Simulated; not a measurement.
# Collinear magnetic orders of MnAs

Wanted: the moments of MnAs and the energy of each order that was tried.

Main program and level: unnamed code; PBE; plane-wave spin-polarised DFT, collinear, default PAW files, self-consistent single point.

Experimental background.

“Tunable Second-Order Structural Transition in As-Deficient MnAs” (2024, arxiv:2408.07781) quotes from earlier work for MnAs, hexagonal NiAs-type (stoichiometric single crystal from earlier work, 0 K): moment (saturation moment per Mn at 0 K, earlier single crystal) 3.4 ± 0.03 μB [literature value quoted from ref. [15]; 0 K value is necessarily extrapolated].

This is a report of a sequence of runs, with most program output left out.

The database entry behind the starting cell differs from later determinations by our own check (0.1 to 0.3 % short, probably kX units), so it need not match the best structure at ambient conditions.

In doubt: couplings from runs with rigid moments are approximate, which bears on exchange couplings and what follows from them.

## Step 1: The structure

The structure is hexagonal, space group P6_3/mmc (No. 194). Conventional cell: a = 3.710 Å, b = 3.710 Å, c = 5.691 Å, α = 90.00°, β = 90.00°, γ = 120.00°. Nearest to Mn lie 6 As at 2.57 Å and 2 Mn at 2.85 Å. Nearest to As lie 6 Mn at 2.57 Å. Farther neighbours are not listed.

Structure file:

```cif
data_structure
_symmetry_space_group_name_H-M 'P 1'
_symmetry_Int_Tables_number 1
_cell_length_a 3.7100
_cell_length_b 3.7100
_cell_length_c 5.6910
_cell_angle_alpha 90.000
_cell_angle_beta 90.000
_cell_angle_gamma 120.000
_cell_volume 67.84
loop_
_atom_site_label
_atom_site_type_symbol
_atom_site_fract_x
_atom_site_fract_y
_atom_site_fract_z
_atom_site_occupancy
Mn1 Mn 0.00000 0.00000 0.00000 1
Mn2 Mn 0.00000 0.00000 0.50000 1
As3 As 0.33333 0.66667 0.25000 1
As4 As 0.66667 0.33333 0.75000 1
```

## Step 2: Order 1, typed as ferro ++

The first start has every moment pointing the same way.

The input, input.yaml:

```yaml
crystal:
  lattice:
    - [3.71, 0.0, 0.0]
    - [-1.855, 3.212954248, 0.0]
    - [0.0, 0.0, 5.691]
  atoms:
    - { symbol: Mn, position: [0.0, 0.0, 0.0], spin: 3.5 }
    - { symbol: Mn, position: [0.0, 0.0, 0.5], spin: 3.5 }
    - { symbol: As, position: [0.3333333333, 0.6666666667, 0.25] }
    - { symbol: As, position: [0.6666666667, 0.3333333333, 0.75] }
magnetization:
  spin_polarized: true
kpoints:
  mp_grid: { grid: [14, 14, 8] }
hamiltonian:
  xc: pbe
scf:
  occupations: { method: fermi_dirac, width: 0.05 }
  lower_state_search: "off"
checkpoint:
  write: ground.run
  compress: false
  write_wavefunctions: false
  write_every: 100000
```

Started as:

```console
$ dft run input.yaml --threads 2 --pin off --max-ram 5120MiB --backend cpu --events-out ev --progress --plain --runs-dir out
```

Elapsed: 32 s, on 2 threads of Arm Neoverse N1, shared host; peak memory 0.65 GiB; 63 s of CPU time.

Site moment by atom:

| atom | site moment (μB) |
| --- | --- |
| Mn1 | 3.14 |
| Mn2 | 3.14 |
| As3 | -0.13 |
| As4 | -0.13 |

The run ends ferromagnetic, with moments up to 3.14 μB.

## Step 3: Run 2 (antiferro +−)

Opposed moments come next; the k mesh has the same density, so that energies compare.

input.yaml, the sections that differ from step 2:

```yaml
crystal:
  lattice:
    - [3.71, 0.0, 0.0]
    - [-1.855, 3.212954248, 0.0]
    - [0.0, 0.0, 5.691]
  atoms:
    - { symbol: Mn, position: [0.0, 0.0, 0.0], spin: 3.5 }
    - { symbol: Mn, position: [0.0, 0.0, 0.5], spin: -3.5 }
    - { symbol: As, position: [0.3333333333, 0.6666666667, 0.25] }
    - { symbol: As, position: [0.6666666667, 0.3333333333, 0.75] }
output:
  write_density: true
  write_potential: true
  elf: true
  volumetric_format: npy
# magnetization, kpoints, hamiltonian, scf, checkpoint: as in step 2
```

The job ended after 64 s (2 threads; peak memory 0.8 GiB).

Site moment by atom:

| atom | site moment (μB) |
| --- | --- |
| Mn1 | 2.99 |
| Mn2 | -2.99 |
| As3 | 0.00 |
| As4 | 0.00 |

The run ends antiferromagnetic, with moments up to 2.99 μB, 33.2 meV an atom above the first run in free energy.

Spin density in the ac plane at fractional y = 0.000, with atoms of Mn within 0.2 Å of it.

Ten even steps from '0' (-5.3 e/Å³) to '9' (5.6 e/Å³), each cell a mean:
```
87554444444557
65544444444555
55444444444455
44444444444444
44444444444444
44444444444444
44444444444444
44444444444444
23444444444443
02344444444431
01344444444431
23444444444443
44444444444444
44444444444444
44444444444444
44444444444444
44444444444444
55444444444445
55544444444455
76554444444557
98554444444568
```
Columns run along a (3.7 Å), rows up along c (5.7 Å). Atoms in or near the plane, at fractional coordinates: Mn at (0.00, 0.00), Mn at (0.00, 0.50).

Valence density in the ac plane at fractional y = 0.000, with atoms of Mn within 0.2 Å of it. It is the smooth field of the valence electrons, not physical close to the nuclei.

Values in e/Å³, 21 rows by 14 columns, each cell a mean:
```
19 12  4  1  0  0  0  0  0  0  0  1  6 14
 7  5  2  0  0  0  0  0  0  0  0  1  2  5
 1  1  1  0  0  0  0  0  0  0  0  0  1  1
 0  0  0  0  0  0  0  0  0  0  0  0  0  0
 0  0  0  0  0  0  0  0  0  0  0  0  0  0
 0  0  0  0  0  0  0  0  0  0  0  0  0  0
 0  0  0  0  0  0  0  0  0  0  0  0  0  0
 2  1  1  0  0  0  0  0  0  0  0  0  1  1
10  6  2  1  0  0  0  0  0  0  0  1  3  7
22 14  5  1  0  0  0  0  0  0  0  1  6 16
24 16  5  1  0  0  0  0  0  0  0  2  7 18
13  8  3  1  0  0  0  0  0  0  0  1  4  9
 4  2  1  0  0  0  0  0  0  0  0  0  1  3
 1  0  0  0  0  0  0  0  0  0  0  0  0  0
 0  0  0  0  0  0  0  0  0  0  0  0  0  0
 0  0  0  0  0  0  0  0  0  0  0  0  0  0
 0  0  0  0  0  0  0  0  0  0  0  0  0  0
 1  1  0  0  0  0  0  0  0  0  0  0  0  1
 5  3  1  0  0  0  0  0  0  0  0  1  2  4
16 10  4  1  0  0  0  0  0  0  0  1  5 12
26 16  5  1  0  0  0  0  0  0  0  2  8 19
```
Columns run along a (3.7 Å), rows up along c (5.7 Å). Atoms in or near the plane, at fractional coordinates: Mn at (0.00, 0.00), Mn at (0.00, 0.50).

ELF in the ac plane at fractional y = 0.000, with atoms of Mn within 0.2 Å of it. It is the smooth field of the valence electrons, not physical close to the nuclei.

Values, 21 rows by 14 columns, each cell a mean:
```
0.83 0.74 0.50 0.22 0.16 0.23 0.28 0.29 0.27 0.21 0.15 0.29 0.57 0.77
0.62 0.53 0.34 0.18 0.22 0.34 0.40 0.41 0.39 0.31 0.20 0.21 0.39 0.56
0.29 0.24 0.18 0.21 0.35 0.48 0.52 0.52 0.51 0.46 0.32 0.18 0.19 0.26
0.15 0.16 0.21 0.35 0.49 0.57 0.57 0.56 0.57 0.56 0.47 0.29 0.19 0.16
0.24 0.26 0.31 0.44 0.55 0.59 0.57 0.56 0.58 0.59 0.53 0.39 0.29 0.25
0.22 0.23 0.29 0.43 0.54 0.58 0.57 0.56 0.58 0.58 0.52 0.38 0.27 0.23
0.16 0.15 0.18 0.31 0.46 0.55 0.56 0.56 0.56 0.54 0.43 0.26 0.17 0.15
0.34 0.28 0.20 0.20 0.33 0.46 0.51 0.51 0.50 0.43 0.29 0.18 0.21 0.30
0.70 0.60 0.39 0.19 0.20 0.30 0.36 0.37 0.35 0.28 0.18 0.23 0.45 0.63
0.86 0.77 0.53 0.23 0.15 0.21 0.26 0.27 0.25 0.19 0.15 0.31 0.60 0.80
0.88 0.79 0.55 0.23 0.15 0.20 0.24 0.25 0.24 0.18 0.14 0.32 0.62 0.82
0.74 0.65 0.43 0.19 0.18 0.28 0.34 0.35 0.32 0.25 0.17 0.25 0.49 0.68
0.46 0.38 0.25 0.18 0.28 0.41 0.46 0.47 0.46 0.38 0.24 0.18 0.28 0.41
0.17 0.16 0.17 0.28 0.44 0.54 0.55 0.55 0.55 0.52 0.40 0.23 0.16 0.16
0.19 0.20 0.26 0.40 0.53 0.58 0.57 0.56 0.57 0.57 0.51 0.35 0.24 0.20
0.26 0.27 0.33 0.45 0.56 0.59 0.57 0.56 0.58 0.59 0.54 0.40 0.31 0.27
0.16 0.18 0.23 0.37 0.51 0.57 0.57 0.56 0.57 0.56 0.49 0.32 0.21 0.17
0.21 0.18 0.16 0.25 0.40 0.52 0.54 0.54 0.54 0.50 0.37 0.20 0.17 0.19
0.53 0.44 0.28 0.18 0.25 0.38 0.44 0.45 0.43 0.35 0.22 0.19 0.32 0.47
0.80 0.70 0.47 0.21 0.17 0.25 0.30 0.31 0.29 0.23 0.16 0.27 0.54 0.74
0.89 0.80 0.56 0.24 0.14 0.20 0.24 0.24 0.23 0.18 0.14 0.33 0.63 0.83
```
Columns run along a (3.7 Å), rows up along c (5.7 Å). Atoms in or near the plane, at fractional coordinates: Mn at (0.00, 0.00), Mn at (0.00, 0.50).

## Step 4: Run 3 (antiferro q=(0,1/2,0) +−+−)

Wavevectors q are in fractions of the reciprocal vectors of the first cell as typed.

This order needs a doubled cell of 8 atoms.

input.yaml, the sections that differ from step 3:

```yaml
crystal:
  lattice:
    - [3.71, 0.0, 0.0]
    - [-3.71, 6.425908496, 0.0]
    - [0.0, 0.0, 5.691]
  atoms:
    - { symbol: Mn, position: [0.0, 0.0, 0.0], spin: 3.5 }
    - { symbol: Mn, position: [0.0, 0.5, 0.0], spin: -3.5 }
    - { symbol: Mn, position: [0.0, 0.0, 0.5], spin: 3.5 }
    - { symbol: Mn, position: [0.0, 0.5, 0.5], spin: -3.5 }
    - { symbol: As, position: [0.3333333333, 0.3333333334, 0.25] }
    - { symbol: As, position: [0.3333333333, 0.8333333333, 0.25] }
    - { symbol: As, position: [0.6666666667, 0.1666666666, 0.75] }
    - { symbol: As, position: [0.6666666667, 0.6666666666, 0.75] }
kpoints:
  mp_grid: { grid: [14, 7, 8] }
# magnetization, hamiltonian, scf, checkpoint: as in step 3
# output: removed
```

Run time: 4 min. Hardware: 2 threads; peak memory 2.1 GiB.

Site moment by atom:

| atom | site moment (μB) |
| --- | --- |
| Mn1 | 2.99 |
| Mn2 | -2.99 |
| Mn3 | 2.99 |
| Mn4 | -2.99 |
| As5 | 0.02 |
| As6 | -0.02 |
| As7 | -0.02 |
| As8 | 0.02 |

The run ends antiferromagnetic, with moments up to 2.99 μB, 33.6 meV an atom above the first run in free energy.

## Step 5: Start 4: antiferro q=(0,0,1/2) +−+−

A self-consistent run from these starting moments shows which magnetic state they lead to.

The cell is doubled to 8 atoms to hold this order.

This run holds the same structure in another cell (b 7.420 → 3.710 Å, c 5.691 → 11.382 Å).

input.yaml, the sections that differ from step 4:

```yaml
crystal:
  lattice:
    - [3.71, 0.0, 0.0]
    - [-1.855, 3.212954248, 0.0]
    - [0.0, 0.0, 11.382]
  atoms:
    - { symbol: Mn, position: [0.0, 0.0, 0.0], spin: 3.5 }
    - { symbol: Mn, position: [0.0, 0.0, 0.5], spin: -3.5 }
    - { symbol: Mn, position: [0.0, 0.0, 0.25], spin: 3.5 }
    - { symbol: Mn, position: [0.0, 0.0, 0.75], spin: -3.5 }
    - { symbol: As, position: [0.3333333333, 0.6666666667, 0.125] }
    - { symbol: As, position: [0.3333333333, 0.6666666667, 0.625] }
    - { symbol: As, position: [0.6666666667, 0.3333333333, 0.375] }
    - { symbol: As, position: [0.6666666667, 0.3333333333, 0.875] }
kpoints:
  mp_grid: { grid: [14, 14, 4] }
# magnetization, hamiltonian, scf, checkpoint: as in step 4
```

It took 80 s on 2 threads; peak memory 1 GiB; 2.6 min of CPU time.

The run ends antiferromagnetic, with moments up to 3.06 μB, 6.73 meV an atom above the first run in free energy.

## Step 6: Order 5, typed as antiferro q=(0,1/2,0) +−−+

The cell is doubled to 8 atoms to hold this order.

input.yaml, the sections that differ from step 5:

```yaml
crystal:
  lattice:
    - [3.71, 0.0, 0.0]
    - [-3.71, 6.425908496, 0.0]
    - [0.0, 0.0, 5.691]
  atoms:
    - { symbol: Mn, position: [0.0, 0.0, 0.0], spin: 3.5 }
    - { symbol: Mn, position: [0.0, 0.5, 0.0], spin: -3.5 }
    - { symbol: Mn, position: [0.0, 0.0, 0.5], spin: -3.5 }
    - { symbol: Mn, position: [0.0, 0.5, 0.5], spin: 3.5 }
    - { symbol: As, position: [0.3333333333, 0.3333333334, 0.25] }
    - { symbol: As, position: [0.3333333333, 0.8333333333, 0.25] }
    - { symbol: As, position: [0.6666666667, 0.1666666666, 0.75] }
    - { symbol: As, position: [0.6666666667, 0.6666666666, 0.75] }
kpoints:
  mp_grid: { grid: [14, 7, 8] }
# magnetization, hamiltonian, scf, checkpoint: as in step 5
```

Wall time 1.8 min (2 threads); peak memory 1.9 GiB; 3.6 min of CPU time.

The run ends antiferromagnetic, with moments up to 3.12 μB, 45.4 meV an atom above the first run in free energy.

## Step 7: Run 6 (antiferro q=(0,1/2,1/2) +−+−)

The cell is doubled to 8 atoms to hold this order.

This run holds the same structure in another cell (c 5.691 → 6.793 Å, α 90.0 → 56.9°, β 90.0 → 105.8°).

input.yaml, the sections that differ from step 6:

```yaml
crystal:
  lattice:
    - [3.71, 0.0, 0.0]
    - [-3.71, 6.425908496, 0.0]
    - [-1.855, 3.212954248, 5.691]
  atoms:
    - { symbol: Mn, position: [0.0, 0.0, 0.0], spin: 3.5 }
    - { symbol: Mn, position: [0.0, 0.5, 0.0], spin: -3.5 }
    - { symbol: Mn, position: [0.0, 0.75, 0.5], spin: 3.5 }
    - { symbol: Mn, position: [0.0, 0.25, 0.5], spin: -3.5 }
    - { symbol: As, position: [0.3333333333, 0.2083333333, 0.25] }
    - { symbol: As, position: [0.3333333333, 0.7083333333, 0.25] }
    - { symbol: As, position: [0.6666666667, 0.7916666666, 0.75] }
    - { symbol: As, position: [0.6666666667, 0.2916666666, 0.75] }
kpoints:
  mp_grid: { grid: [16, 8, 16] }
# magnetization, hamiltonian, scf, checkpoint: as in step 6
```

Elapsed: 5.4 min, on 2 threads; peak memory 3.4 GiB; 11 min of CPU time.

The run ends antiferromagnetic, with moments up to 3.08 μB, 44.2 meV an atom above the first run in free energy.

## Step 8: The states side by side

Lowest of the starts tried; no proof of the ground state. Ranking, by row:

| typed order | final state | order kept | energy over the lowest (meV an atom) | energy (meV a magnetic atom) | largest moment (μB) | net moment (μB a cell) | atoms |
| --- | --- | --- | --- | --- | --- | --- | --- |
| ferro ++ | ferromagnetic | yes | 0 | 0 | 3.138 | 6.235 | 4 |
| antiferro q=(0,0,1/2) +-+- | antiferromagnetic | yes | 6.731 | 13.46 | 3.063 | 0 | 8 |
| antiferro +- | antiferromagnetic | yes | 33.15 | 66.3 | 2.987 | 0 | 4 |
| antiferro q=(0,1/2,0) +-+- | antiferromagnetic | yes | 33.55 | 67.11 | 2.985 | 0 | 8 |
| antiferro q=(0,1/2,1/2) +-+- | antiferromagnetic | yes | 44.16 | 88.32 | 3.076 | 0 | 8 |
| antiferro q=(0,1/2,0) +--+ | antiferromagnetic | yes | 45.4 | 90.8 | 3.117 | 0 | 8 |

## Step 9: Do the couplings give these energies?

Couplings from a run on the lowest state (rigid moments), the nearest shells, then any above a tenth of the largest J:

| pair | distance (Å) | mean J (meV) | range within the shell (meV) |
| --- | --- | --- | --- |
| Mn–Mn | 2.85 | 31.2 | 0 |
| Mn–Mn | 3.71 | 6.31 | 0 |
| Mn–Mn | 4.68 | -1.06 | 0 |
| Mn–Mn | 5.69 | -4.86 | 0 |
| Mn–Mn | 6.43 | -0.781 | 0 |
| Mn–Mn | 6.79 | -0.887 | 0 |
| Mn–Mn | 7.03 | 1.18 | 0 |
| Mn–Mn | 7.42 | 0.483 | 0 |

With E = −Σ J e·e over ordered pairs, summed pair by pair out to 11.35 Å, the orders cost (meV a magnetic atom):

| typed order | self-consistent | from the couplings |
| --- | --- | --- |
| ferro ++ | 0.0 | 0.0 |
| antiferro q=(0,0,1/2) +-+- | 13.5 | 65.2 |
| antiferro +- | 66.3 | 127.5 |
| antiferro q=(0,1/2,0) +-+- | 67.1 | 65.0 |
| antiferro q=(0,1/2,1/2) +-+- | 88.3 | 96.9 |
| antiferro q=(0,1/2,0) +--+ | 90.8 | 170.2 |

## Step 10: Outcome

```json
{
  "lowest state found": "ferromagnetic (typed ferro ++)",
  "largest site moment in that state": "3.14 μB",
  "net moment a cell in that state": "6.23 μB",
  "next state": "antiferromagnetic, 13.5 meV a magnetic atom higher"
}
```

In words: Of the runs that finished, the ferromagnetic state from the start «ferro ++» lies lowest, with moments up to 3.14 μB, 13 meV a magnetic atom below the next, an antiferromagnetic state. The moments on Mn change by no more than 5 % between the orders, so they keep their size. The couplings rank the orders otherwise than the self-consistent runs; why was not tested.

To bear in mind: The k meshes of the cells are not all equivalent, which blurs small differences. Only free energies at a smearing of 0.05 eV are compared; with states at the Fermi level the differences shift at zero width. Only 6 distinct collinear end states were compared; further patterns, canted and longer-period orders are not in the ranking. Computed site moments are spin alone, and a bulk measurement is set against the net moment of the parallel state; measured ones hold the orbital part as well. The cell is a database entry; whether it is the phase that this substance takes at low temperature was not checked, so the results belong to this structure alone. The program's own search for lower states was off in the run that this rests on.

Calculation against experiment:

| quantity | measured | PBE |
| --- | --- | --- |
| moment (net of the parallel state, a Mn) (μB) | 3.4 | 3.12 (-8.3 %) |

Measured values from arxiv:2408.07781 (2024).

How well it matches: The moment is off by -8.3 %. No cell relaxation is part of this session.

[Logs and program files are shortened in this print: banners, set-up blocks, solver, clock and traceback lines can be left out without a mark of their own.]

[Logs are printed without paths, hosts, clocks, repeated set-up lines and the standing remarks that a program may print on its own settings, such as how far it seeks lower states.]

[Hosts, paths, dates, database ids (printed as entryN), source tags and the programs' standing remarks are cut or masked in the printed files.]

[Where a cell is said to come from a database of computed structures, the database is the Materials Project.]
